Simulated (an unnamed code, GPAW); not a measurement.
**How little is enough? Convergence of the optics of ZnF2 (model structure)**

Aim: the cheapest settings that give the static response of ZnF2 (model structure) within 1 % of the best run. The cell is first relaxed with the unnamed code.

Calculated with GPAW 26.7.0; DFT, PBE, plane-wave PAW (GPAW data sets), scalar-relativistic, RPA, optical limit.

### 1. Starting point

The cell holds 3 atoms: 1 Zn and 2 F. Cell: a = 2.781 Å, b = 2.781 Å, c = 27.809 Å, α = 90.0°, β = 90.0°, γ = 90.0°. All Cl replaced by F in a single layer of ZnCl2. Vacuum lies along c. The height across the vacuum is the one that the program set for its solve, not the one typed.

### 2. Relaxation

The structure was built or cut out here, so it is relaxed before any spectrum is computed.

The input, input.yaml:

```yaml
crystal:
  lattice:
    - [2.78067485, 0.0, 0.0]
    - [0.0, 2.78067485, 0.0]
    - [0.0, 0.0, 18.6675]
  atoms:
    - { symbol: Zn, position: [0.0, 0.0, 0.5] }
    - { symbol: F, position: [0.5, 0.0, 0.55369536] }
    - { symbol: F, position: [0.0, 0.5, 0.44630464] }
  periodic: [true, true, false]
kpoints:
  mp_grid: { grid: [8, 8, 1] }
scf:
  occupations: { method: fermi_dirac, width: 0.05 }
hamiltonian:
  xc: pbe
output:
  forces: true
  stress: true
relax:
  f_tol: 0.02
  max_steps: 50
  cell: {}
```

Launch:

```console
$ dft run input.yaml --threads 1 --pin off --max-ram 5120MiB --backend cpu --events-out ev --progress --plain --runs-dir out
```

Numbers of over 12 decimals in the logs are rounded to 6 here.

The log of the run:

```text
[...]
--- Relaxed structure (12 steps of the walk, 12 accepted, 4 SCFs on fresh bases) ---
  F+E_penalty+E_count = -4936.71081003 eV   max|allowed force component| = 6.079e-4 eV/Å   (the final SCF, on the basis selected at the relaxed cell)
  cell:  # Å, volume = 322.5915 Å³
    - [3.405888, 0, 0]
    - [0, 3.405888, 0.0]
    - [0, 0.0, 27.809433]
  atoms:
    - { symbol: Zn, position: [0, 0, 0.335633] }
    - { symbol: F, position: [0.500000, 0, 0.368630] }
    - { symbol: F, position: [0, 0.500000, 0.302635] }
[key lines of the parts left out:]
SCF converged after 6 iterations
Free energy (F): -4936.710810 eV
Fermi energy:    -6.435438 eV
P = ½ c Tr σ = 0.0136 N/m
```

Wall time 80 s (1 thread of Arm Neoverse V1, shared host); peak memory 0.43 GiB.

The relaxation ends with a largest force component of 6.1e-4 eV/Å.

### 3. Ground state

The self-consistent density comes first; it also tells whether there is a gap, which decides the occupations and the need for a Drude term.

The cell differs from the one that the last finished run ended in (c 27.809 → 18.668 Å).

The input, gs.py:

```python
from ase import Atoms
from ase.dft.bandgap import bandgap
from gpaw import GPAW, PW, FermiDirac

atoms = Atoms(['Zn', 'F', 'F'],
              cell=[[3.405888391000, 0.000000000000, 0.000000000000],
                    [0.000000000000, 3.405888391000, 0.000000000000],
                    [0.000000000000, 0.000000000000, 18.667500000000]],
              scaled_positions=[[1.000000000000, 0.000000000000, 0.500000000000],
                                [0.500000000000, 1.000000000000, 0.549157149200],
                                [1.000000000000, 0.500000000000, 0.450842850800]],
              pbc=[True, True, False])
atoms.calc = GPAW(mode=PW(500), xc='PBE', kpts={'size': (7, 7, 1), 'gamma': True},
                  occupations=FermiDirac(0.05), maxiter=150, txt='gs.txt')
print('energy (eV)', atoms.get_potential_energy())
print('Fermi level (eV)', atoms.calc.get_fermi_level())
print('valence electrons', atoms.calc.get_number_of_electrons())
print('gap (eV)', bandgap(atoms.calc, output=None)[0])
print('direct gap (eV)', bandgap(atoms.calc, direct=True, output=None)[0])
atoms.calc.write('gs.gpw')
```

Launch:

```console
$ OMP_NUM_THREADS=1 python gs.py
```

The log of the run:

```text
__  _  _
 | _ |_)|_||  |
 |__||  | ||/\| - 26.7.0

Versions:
  Python: 3.12.14
  ASE:    3.29.0
  Numpy:  2.5.5
  Scipy:  1.18.1
  Libxc:  7.0.0

Input parameters:
  mode=PW(ecut=500.0),
  kpts=MonkhorstPack(size=(7, 7, 1), gamma=True),
  maxiter=150,
  occupations=Occupations(name='fermi-dirac', width=0.05, fixmagmom=False),
  xc=XC(name='PBE')

Diagonalizing LCAO Hamiltonian
Converting LCAO to pw mode
   .-------.
[...]
|         15 |         1.321 |     0.000 |
|         16 |         1.959 |     0.000 |

Gap: 4.418 eV
Transition (v -> c):
  (s=0, k=2, n=12, [0.14, 0.14, 0.00]) -> (s=0, k=0, n=13, [0.00, 0.00, 0.00])
Direct/indirect transitions are different
Direct gap: 4.527 eV
Transition at: (s=0, k=0, n=12, [0.00, 0.00, 0.00])
vacuum-level: 1.510  # V

--- standard output ---
energy (eV) -11.025678
Fermi level (eV) -5.099313
valence electrons 26.0
gap (eV) 4.417551
direct gap (eV) 4.526992
[key lines of the parts left out:]
Converged in 10 steps
Free energy:     -11.025678
dipole moment: (-16.408503, -16.408503, 0.000003)  # |e|*Ang
```

There is a gap, 4.42 eV on this mesh (points off the mesh can give less), so no carriers' term is needed.

### 4. Bands for the response

At the fixed density, many empty bands are solved on the mesh of the response, since the spectrum sums over them.

The input, nscf.py:

```python
from ase.dft.bandgap import bandgap
from gpaw import GPAW, FermiDirac

calc = GPAW('gs.gpw').fixed_density(kpts={'size': (17, 17, 1), 'gamma': True}, nbands=64, convergence={'bands': 58},
                                    occupations=FermiDirac(0.001), txt='nscf.txt')
print('gap (eV)', bandgap(calc, output=None)[0])
print('direct gap (eV)', bandgap(calc, direct=True, output=None)[0])
print('top band over the Fermi level (eV)', min(calc.get_eigenvalues(kpt=k)[57] for k in range(len(calc.get_ibz_k_points()))) - calc.get_fermi_level())
calc.write('full.gpw', mode='all')
```

Launch:

```console
$ OMP_NUM_THREADS=1 python nscf.py
```

The log of the run:

```text
Diagonalizing LCAO Hamiltonian
Converting LCAO to pw mode
convergence criteria:
- Maximum integral of absolute [eigenst]ate change: 4e-08 eV^2 / valence electron
maximum number of iterations: 150

SCF iterations
|iter     |      energy | eigst |  dens |
|iter:   1||             | +3.89 |       |
|iter:   2||             | +2.60 |       |
|iter:   3||             | +1.85 |       |
[...]
|iter:  14||             | -6.89 |       |
|iter:  15||             | -7.35 |       |
|iter:  16||             | -7.64c|       |
SCF steps: 16
  __  _  _
 | _ |_)|_||  |
 |__||  | ||/\| - 26.7.0

Versions:
  Python: 3.12.14
  ASE:    3.29.0
  Numpy:  2.5.5
  Scipy:  1.18.1
  Libxc:  7.0.0

Input parameters:
  mode=PW(ecut=500.0),
  convergence={'bands': 58},
  gpts=array([18, 18, 98]),
  kpts=MonkhorstPack(size=(17, 17, 1), gamma=True),
  maxiter=150,
  nbands=64,
  occupations=Occupations(name='fermi-dirac', width=0.001, fixmagmom=False),
  parallel={},
  xc=XC(name='PBE')

--- standard output ---
gap (eV) 4.418450
direct gap (eV) 4.526992
top band over the Fermi level (eV) 23.965946
```

### 5. Dielectric function, RPA

Transitions between filled and empty bands, summed over the zone, give the optical response, so mesh, band count and broadening shape it.

The induced potential is part of this response.

The input, df.py:

```python
from gpaw.response.df import DielectricFunction

df = DielectricFunction('full.gpw', frequencies={'type': 'nonlinear', 'domega0': 0.03, 'omega2': 8},
                        ecut=60,
                        eta=0.15,
                        nbands=58,
                        truncation='2D',
                        txt='df.txt')
for direction in ['x']:
    df.get_polarizability(xc='RPA', direction=direction, filename=f'df_{direction}.csv')
```

Launch:

```console
$ OMP_NUM_THREADS=1 python df.py
```

The log of the run:

```text
Using integrator: PointIntegrator
NonLinearFrequencyDescriptor(from 0.000 to 48.709 eV, 462 points)
Nonperiodic BCs:  [False False  True]
Using integrator: PointIntegrator
NonLinearFrequencyDescriptor(from 0.000 to 48.709 eV, 462 points)
Nonperiodic BCs:  [False False  True]

Calculating chi0 body with:
    Ground state adapter containing:
    Number of spins: 1
    Number of kpoints: 289
    Number of irreducible kpoints: 45
    Number of completely occupied states: 13
    Number of partially occupied states: 13

    Linear response parametrization:
    q_c: [0.0, 0.0, 0.0]
[...]
Calculating chi0 optical extensions with:
    Ground state adapter containing:
    Number of spins: 1
    Number of kpoints: 289
    Number of irreducible kpoints: 45
    Number of completely occupied states: 13
    Number of partially occupied states: 13

    Linear response parametrization:
    Number of frequency points: 462
    Planewave cutoff: 60.0
    Number of bands: 58
    Number of planewaves: 211
    Broadening (eta): 0.15
Integrating chi0 head and wings.

Symmetries of q_c:
    Direct symmetries (Uq -> q): 8
    Indirect symmetries (TUq -> q): 8
In total 16 allowed symmetries.

45 groups of equivalent kpoints. 84.429066% reduction.

Integral kind: spectral function wings
```

Values under the direct gap are tails of Lorentzian lines. Absorbance of the free sheet, E ∥ x against photon energy; read off at these points:

```csv
photon energy (eV),"absorbance of the free sheet, E ∥ x (%)"
0.50,2.4e-4
1.00,0.00101
1.50,0.00244
2.00,0.00482
2.50,0.00877
3.00,0.0158
3.50,0.0303
4.00,0.0721
4.50,0.408
5.00,1.12
5.50,1.03
6.00,0.987
6.50,0.989
7.00,1.06
7.50,1.27
7.91,1.67
8.00,1.61
8.50,1.36
9.00,2.06
9.50,2.48
10.00,2.39
10.50,2.50
11.00,3.40
11.10,3.49
11.50,3.31
12.00,2.94
12.50,3.05
13.00,2.97
13.50,2.78
14.00,2.90
14.50,3.41
```

The absorbance of the free sheet, E ∥ x has a distinct peak at 11.1 eV. 

### 6. K-mesh of the sum at mesh points

A plain sum over mesh points converges slowly, because sharp features of the joint density of states are sampled at few places.

df.py is that of step 5.

Each run of this series follows a band step on its own mesh, and only the first axis is run.

| k-mesh of the sum at mesh points | static polarisability along x (Å) | against the last (%) | curve against the last (%) |
| --- | --- | --- | --- |
| 7×7×1 | 0.3621 | -0.02 | 8.0 |
| 9×9×1 | 0.3621 | -0.01 | 5.8 |
| 11×11×1 | 0.3621 | -0.01 | 3.7 |
| 17×17×1 | 0.3622 | +0.00 | 0.0 |

The curve's departure is the area between Im ε of a run and of the last, over the area under the last, as far as both reach.

The absorbance of the free sheet has structure finer than the step of the table below, so its rows give means over 0.5 eV, whole bins alone (the curve runs from 0 to 15.0 eV). Peaks (eV: height): 7×7×1 5.08: 1.45, 6.12: 1.37, 7.79: 1.81, 11.10: 3.63, 12.83: 3.28; 11×11×1 11.03: 3.39; 17×17×1 11.10: 3.49.

The runs together. The absorbance of the free sheet by photon energy; means over each step:

```csv
photon energy (eV),7×7×1 (%),11×11×1 (%),17×17×1 (%)
0.5,2.6e-4,2.6e-4,2.6e-4
1.0,0.00104,0.00104,0.00104
1.5,0.00248,0.00248,0.00248
2.0,0.00489,0.00488,0.00488
2.5,0.00891,0.00889,0.00889
3.0,0.0161,0.0161,0.0161
3.5,0.0314,0.0312,0.0312
4.0,0.0809,0.0784,0.0784
4.5,0.473,0.473,0.474
5.0,1.16,1.11,1.10
5.5,1.01,1.08,1.09
6.0,1.06,1.04,1.02
6.5,1.04,0.941,1.00
7.0,0.916,1.13,1.06
7.5,1.42,1.29,1.31
8.0,1.45,1.54,1.56
8.5,1.52,1.42,1.43
9.0,2.07,2.03,2.04
9.5,2.38,2.48,2.45
10.0,2.43,2.40,2.40
10.5,2.60,2.56,2.61
11.0,3.29,3.31,3.31
11.5,3.34,3.29,3.28
12.0,2.85,2.99,2.98
12.5,3.08,2.99,3.01
13.0,3.08,2.99,2.95
13.5,2.60,2.81,2.81
14.0,2.90,2.94,2.93
14.5,3.58,3.33,3.37
```

Even the cheapest run, 7×7×1, lies within 1 % of the last. The whole curve is within 5 % from 11×11×1 on.

### 7. Number of bands

Each empty band adds transitions at higher energy and a little to the static response.

df.py: that of step 6 with these lines changed.

```diff
@@ -5,3 +5,3 @@
                         eta=0.15,
-                        nbands=58,
+                        nbands=17,
                         truncation='2D',
```

The other runs of the series differ from it in this setting alone.

```csv
number of bands,static polarisability along x (Å),against the last (%)
17 bands,0.2344,-35.27
20 bands,0.2596,-28.31
27 bands,0.3166,-12.58
40 bands,0.348,-3.91
58 bands,0.3622,+0.00
```

The runs together. The absorbance of the free sheet by photon energy; read off at these points:

| photon energy (eV) | 17 bands (%) | 27 bands (%) | 58 bands (%) |
| --- | --- | --- | --- |
| 0.250 | 5.4e-5 | 5.9e-5 | 6.0e-5 |
| 0.500 | 2.2e-4 | 2.4e-4 | 2.4e-4 |
| 0.750 | 5.0e-4 | 5.5e-4 | 5.6e-4 |
| 1.000 | 9.2e-4 | 9.9e-4 | 0.00101 |
| 1.250 | 0.00148 | 0.00160 | 0.00163 |
| 1.500 | 0.00222 | 0.00240 | 0.00244 |
| 1.750 | 0.00318 | 0.00342 | 0.00348 |
| 2.000 | 0.00441 | 0.00473 | 0.00482 |
| 2.250 | 0.00601 | 0.00643 | 0.00653 |
| 2.500 | 0.00811 | 0.00863 | 0.00877 |
| 2.750 | 0.0109 | 0.0116 | 0.0117 |
| 3.000 | 0.0148 | 0.0156 | 0.0158 |
| 3.250 | 0.0203 | 0.0213 | 0.0216 |
| 3.500 | 0.0287 | 0.0299 | 0.0303 |
| 3.750 | 0.0426 | 0.0441 | 0.0447 |
| 4.000 | 0.0693 | 0.0713 | 0.0721 |
| 4.250 | 0.135 | 0.138 | 0.140 |
| 4.500 | 0.398 | 0.404 | 0.408 |
| 4.750 | 0.966 | 0.978 | 0.988 |
| 5.000 | 1.09 | 1.11 | 1.12 |
| 5.250 | 1.11 | 1.12 | 1.13 |
| 5.318 | 1.12 | 1.13 | 1.14 |
| 5.500 | 1.01 | 1.02 | 1.03 |

The last two runs still differ by 3.9 %, so the number of bands isn't converged to 1 % within this series.

### 8. Local-field cutoff

This series holds local fields. The dielectric matrix grows with this cutoff, and its cost grows faster.

df.py: that of step 7 with these lines changed.

```diff
@@ -3,5 +3,5 @@
 df = DielectricFunction('full.gpw', frequencies={'type': 'nonlinear', 'domega0': 0.03, 'omega2': 8},
-                        ecut=60,
+                        ecut=10,
                         eta=0.15,
-                        nbands=17,
+                        nbands=58,
                         truncation='2D',
```

The other runs of the series differ from it in this setting alone.

| local-field cutoff | static polarisability along x (Å) | against the last (%) | curve against the last (%) |
| --- | --- | --- | --- |
| 10 eV | 0.3768 | +4.78 | 7.8 |
| 20 eV | 0.366 | +1.80 | 3.3 |
| 40 eV | 0.3624 | +0.80 | 1.6 |
| 60 eV | 0.3622 | +0.72 | 1.5 |
| 100 eV | 0.3596 | +0.00 | 0.0 |

The absorbance of the free sheet has structure finer than the step of the table below, so its rows give means over 0.5 eV, whole bins alone (the curve runs from 0 to 15.0 eV). Peaks (eV: height): 10 eV 11.03: 3.84; 40 eV 11.10: 3.50; 100 eV 11.10: 3.51.

The runs together. Table of absorbance of the free sheet by photon energy; means over each step:

```
photon energy (eV)  10 eV (%)  40 eV (%)  100 eV (%)
               0.5     2.7e-4     2.7e-4      2.6e-4
               1.0    0.00107    0.00104     0.00102
               1.5    0.00254    0.00249     0.00242
               2.0    0.00500    0.00490     0.00477
               2.5    0.00910    0.00894     0.00867
               3.0     0.0164     0.0162      0.0156
               3.5     0.0318     0.0315      0.0302
               4.0     0.0799     0.0794      0.0753
               4.5      0.486      0.484       0.451
               5.0       1.10       1.11        1.05
               5.5       1.08       1.09        1.07
               6.0       1.01       1.02        1.01
               6.5      0.982      0.993       0.990
               7.0       1.04       1.05        1.05
               7.5       1.30       1.30        1.30
               8.0       1.54       1.53        1.55
               8.5       1.51       1.41        1.40
               9.0       2.34       2.04        1.98
               9.5       2.78       2.46        2.41
              10.0       2.73       2.40        2.38
              10.5       3.00       2.61        2.61
              11.0       3.68       3.31        3.33
              11.5       3.46       3.27        3.35
              12.0       3.07       2.96        3.06
              12.5       3.14       3.01        3.07
              13.0       3.13       2.95        2.98
              13.5       3.04       2.82        2.84
              14.0       3.28       2.94        2.94
              14.5       3.89       3.40        3.37
```

From 40 eV on, the result stays within 1 % of the last run. The whole curve is within 5 % from 20 eV on.

### 9. Outcome

```json
{
  "k-mesh of the sum at mesh points": "7×7×1 (0.3621 Å)",
  "number of bands": "not converged (0.3622 Å)",
  "local-field cutoff": "40 eV (0.3624 Å)"
}
```

In words: Settings that hold the static response within 1 %: local-field cutoff: 40 eV; k-mesh of the sum at mesh points: 7×7×1. Not converged here: number of bands. The static response is most sensitive to the number of bands, where the cheapest run is off by 35.3 %. For the whole curve within 5 %: k-mesh of the sum at mesh points: 11×11×1; local-field cutoff: 20 eV. Converging each setting alone doesn't prove that they hold together. Convergence concerns the numerics only. Excitons and phonon-assisted transitions are missing; PBE gaps are as a rule too small, which pulls the onset down and the polarisability up. The sum runs over mesh points, so small or evenly spaced maxima can still be ripples of the mesh. GPAW gives the polarisability directly, with the Coulomb interaction cut off across the sheet. In this version of GPAW the matrix elements of the optical limit are incomplete, which can lower ε − 1 by up to a tenth where first-row anions or d states rule, and shift it by more in d metals. Besides steps told in other documents, this task had 1 step that the program refused or didn't finish; those not told in a step above aren't shown.

[Machine, clock and banner lines and Python warnings are left out of the logs.]

[Logs are printed without paths, hosts, clocks, repeated set-up lines and the standing remarks that a program may print on its own settings, such as how far it seeks lower states.]

[Hosts, paths, dates, database ids (printed as entryN), source tags and the programs' standing remarks are cut or masked in the printed files.]
